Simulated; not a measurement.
## hypothetical CoNi3N: which magnetic order is lowest: cost of one run

PBE; plane-wave spin-polarised DFT, collinear, default PAW files, self-consistent single point. The cell holds 10 atoms.

This order needs a doubled cell of 10 atoms.

File input.yaml:

```yaml
crystal:
  lattice:
    - [7.48484104, 0.0, 0.0]
    - [3.74242052, 3.74242052, 0.0]
    - [3.74242052, 0.0, 3.74242052]
  atoms:
    - { symbol: Ni, position: [0.5, 0.5, 0.5], spin: 1.0 }
    - { symbol: Ni, position: [0.0, 0.5, 0.5], spin: -1.0 }
    - { symbol: Ni, position: [0.0, 0.5, 0.0], spin: 1.0 }
    - { symbol: Ni, position: [0.5, 0.5, 0.0], spin: -1.0 }
    - { symbol: Ni, position: [0.0, 0.0, 0.5], spin: 1.0 }
    - { symbol: Ni, position: [0.5, 0.0, 0.5], spin: -1.0 }
    - { symbol: Co, position: [0.0, 0.0, 0.0], spin: 2.0 }
    - { symbol: Co, position: [0.5, 0.0, 0.0], spin: -2.0 }
    - { symbol: "N", position: [0.75, 0.5, 0.5] }
    - { symbol: "N", position: [0.25, 0.5, 0.5] }
magnetization:
  spin_polarized: true
kpoints:
  mp_grid: { grid: [6, 12, 12] }
hamiltonian:
  xc: pbe
scf:
  occupations: { method: fermi_dirac, width: 0.05 }
  lower_state_search: "off"
checkpoint:
  write: ground.run
  compress: false
  write_wavefunctions: false
  write_every: 100000
```

Launch:

```console
> dft run input.yaml --threads 2 --pin off --max-ram 5120MiB --backend cpu --events-out ev --progress --plain --runs-dir out
```

The cutoff in use is 420 eV. For reference, a run of the same kind (5 atoms, 84 k-points, 49 bands, 1,021 plane waves and two spins; 24 SCF cycles) took 19 s and 0.55 GiB on the same hardware.

What time and memory should one allow on 2 threads of Arm Neoverse V2, shared host?

A cutoff of 420 eV is a sphere of radius 10.5 Å⁻¹, so a cell of 105 Å³ holds about V·G³/6π² = 2,049 plane waves. Symmetry cuts the 6×12×12 mesh from 864 to 98 points. The run has 98 k-points, 98 bands, 2,085 plane waves and two spins. Taking the work of a cycle as k-points × spins × bands × plane waves, that is 4.8 times the reference, or 90 s at the reference's 24 cycles. The run needed 21 SCF cycles, which makes it about 79 s. One copy of the wavefunctions takes 0.6 GiB at 16 bytes a coefficient, against 0.13 GiB in the reference; grids, projectors and work arrays come on top. Measured: about 47 s, with a peak of 1.3 GiB. The run was quicker than this simple count says.

[Logs and program files are shortened in this print: banners, set-up blocks, solver, clock and traceback lines can be left out without a mark of their own.]

[Logs are printed without paths, hosts, clocks, repeated set-up lines and the standing remarks that a program may print on its own settings, such as how far it seeks lower states.]

[Hosts, paths, dates, database ids (printed as entryN), source tags and the programs' standing remarks are cut or masked in the printed files.]

[Where a cell is said to come from a database of computed structures, the database is the Materials Project.]
